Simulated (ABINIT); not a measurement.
Two runs on LiH (Fm-3m).

The database entry behind the starting cell differs from later determinations by our own check (the deuteride, about 0.2 % short), so it need not match the best structure at ambient conditions.

```
Li H
1.0
     0.00000    2.03675    2.03675
     2.03675    0.00000    2.03675
     2.03675    2.03675    0.00000
Li H
1 1
Direct
  0.00000 0.00000 0.00000
  0.50000 0.50000 0.50000
```

The cell and positions come from the Crystallography Open Database and are kept as given unless a step says otherwise.

The first (ABINIT, G0W0 on PBE, norm-conserving files, 6×6×6 mesh, 127 bands, screening to 261.2 eV, Godby-Needs plasmon pole) moved the gap on the mesh from 3.02 eV to 4.96 eV.

Q: What gap does the second give (ABINIT, evGW on PBE, norm-conserving files, 6×6×6 mesh, 127 bands, screening to 261.2 eV, Godby-Needs plasmon pole, carried to self-consistency)?

5.96 eV, that is +1.01 eV from the first. Updating W too weakens the screening and widens the gap further.

In the updated screening the q = 0 part is built from Kohn-Sham bands under a rigid shift, the other q from the quasiparticle levels.

Measured cost of this study's runs, whether or not they are used above (ABINIT, PBE, LiH, 2 atoms, cutoff 33 Ha), all on 4 MPI ranks of Arm Neoverse V2, shared host:

| run | k-mesh | bands | screening cutoff | frequencies | runs | wall time |
| --- | --- | --- | --- | --- | --- | --- |
| SCF | 8×8×8 | – | – | – | 1 | 2.4 s |
| states at fixed density | 6×6×6 | 135 | – | – | 1 | 6 s |
| screening | 6×6×6 | 127 | 9.6 Ha | plasmon pole | 1 | 22 s |
| G0W0 self-energy | 6×6×6 | 127 | 9.6 Ha | plasmon pole | 1 | 11 s |
| screening, one cycle | 6×6×6 | 127 | 9.6 Ha | plasmon pole | 8 | 2 to 22 s each |
| evGW self-energy, one cycle | 6×6×6 | 127 | 9.6 Ha | plasmon pole | 4 | 4.8 to 4.9 min each |

Each time is that of one step. Some steps read the files of earlier runs, which need not all be listed here.

[Paths, hosts, dates, memory and timing lines, banners, echoed tables and standing remarks are left out of the program output.]

[Logs are printed without paths, hosts, clocks, repeated set-up lines and the standing remarks that a program may print on its own settings, such as how far it seeks lower states.]

[Runs of the session that timed out or met a known fault of the program may be left out.]

[Hosts, paths, dates, database ids (printed as entryN), source tags and the programs' standing remarks are cut or masked in the printed files.]

[G0W0 gaps are taken among the corrected bands and points alone; a level outside them can change the order at an edge.]

[Where the unnamed code stands beside ABINIT at settings called matched, ABINIT's density can come from a denser mesh and the files from another edition; pairs whose starting gaps differed by over 0.03 eV were left out, so agreement reads better than it is.]
